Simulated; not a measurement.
# ScBi (Fm-3m): heat capacity C_V against temperature, fitted and tested on a withheld row

System: ScBi (Fm-3m), 1 Sc and 1 Bi in the cell. Cell as run: a = 4.201, b = 4.201, c = 4.201 Å, angles 60.0, 60.0, 60.0°, 2 atoms. From the study “ScBi (Fm-3m): phonons and vibrational spectra”.

Method: DFT PBEsol, scalar-relativistic, plane waves, PAW; PAW set soft_1. Settings shared by all rows: cutoff 420 eV, 12×12×12 k-mesh, 4×4×4 q-mesh, Methfessel-Paxton occupations, smearing width 0.2 eV, PAW set soft 1. Spin-orbit coupling is left out, which can matter for the heavy elements here. These are harmonic frequencies at zero temperature: anharmonic shifts, linewidths and thermal expansion are left out.

Harmonic thermodynamic functions per atom, from the density of states. Interpolated from a 4×4×4 q mesh.

Results; the value marked ? is withheld:

```
temperature (K)  heat capacity C_V (J/mol-atom/K)
              0                              0.00
             50                             10.56
            100                             18.40
            200                             22.91
            300                             24.00
            400                                 ?
            500                             24.59
            600                             24.70
            700                             24.76
            800                             24.80
            900                             24.83
           1000                             24.85
```

Fit the rows given and predict the heat capacity C_V at temperature = 400 K.

**Law.** At high temperature the harmonic heat capacity approaches 3R as C_V = 3R (1 − Θ²/20T² + b/T⁴), a parabola in 1/T², with Θ the second-moment Debye temperature. Only rows above 0.85 × 3R are used. In symbols, C_V = c0 + c1 w + c2 w², w = 10⁴/T², with heat capacity C_V in J/mol-atom/K.

**Fit.** Least squares on 8 rows gives c0 = 24.9366, c1 = -8.6942 and c2 = 2.3525.

```
temperature (K)         w  computed     fit  computed − fit
            200      0.25     22.91  22.910           0.000
            300   0.11111     24.00  24.000           0.000
            500      0.04     24.59  24.593          -0.003
            600  0.027778     24.70  24.697           0.003
            700  0.020408     24.76  24.760           0.000
            800  0.015625     24.80  24.801          -0.001
            900  0.012346     24.83  24.830           0.000
           1000      0.01     24.85  24.850           0.000
```

The intercept, 24.94, stands against 3R = 24.94 J/(mol K). From the linear term, Θ = √(−20 × 10⁴ c1 / c0) = 264 K.

**Prediction.** At temperature = 400 K, w = 0.0625, so the law predicts 24.402 J/mol-atom/K. The computed value is 24.40 J/mol-atom/K, within one unit of its last digit of the prediction. The row lies between fitted rows, so this is an interpolation. The miss is of the size of the rounding of the printed values.

Cost of the run (DFPT phonons, PBEsol, ScBi, 2 atoms, k-mesh 12×12×12, cutoff 420 eV, q-mesh 4×4×4): 6.3 min of wall time on 4 threads of Arm Neoverse V1, shared host.

[Logs are printed without paths, hosts, clocks, repeated set-up lines and the standing remarks that a program may print on its own settings, such as how far it seeks lower states.]

[Hosts, paths, dates, database ids (printed as entryN), source tags and the programs' standing remarks are cut or masked in the printed files.]
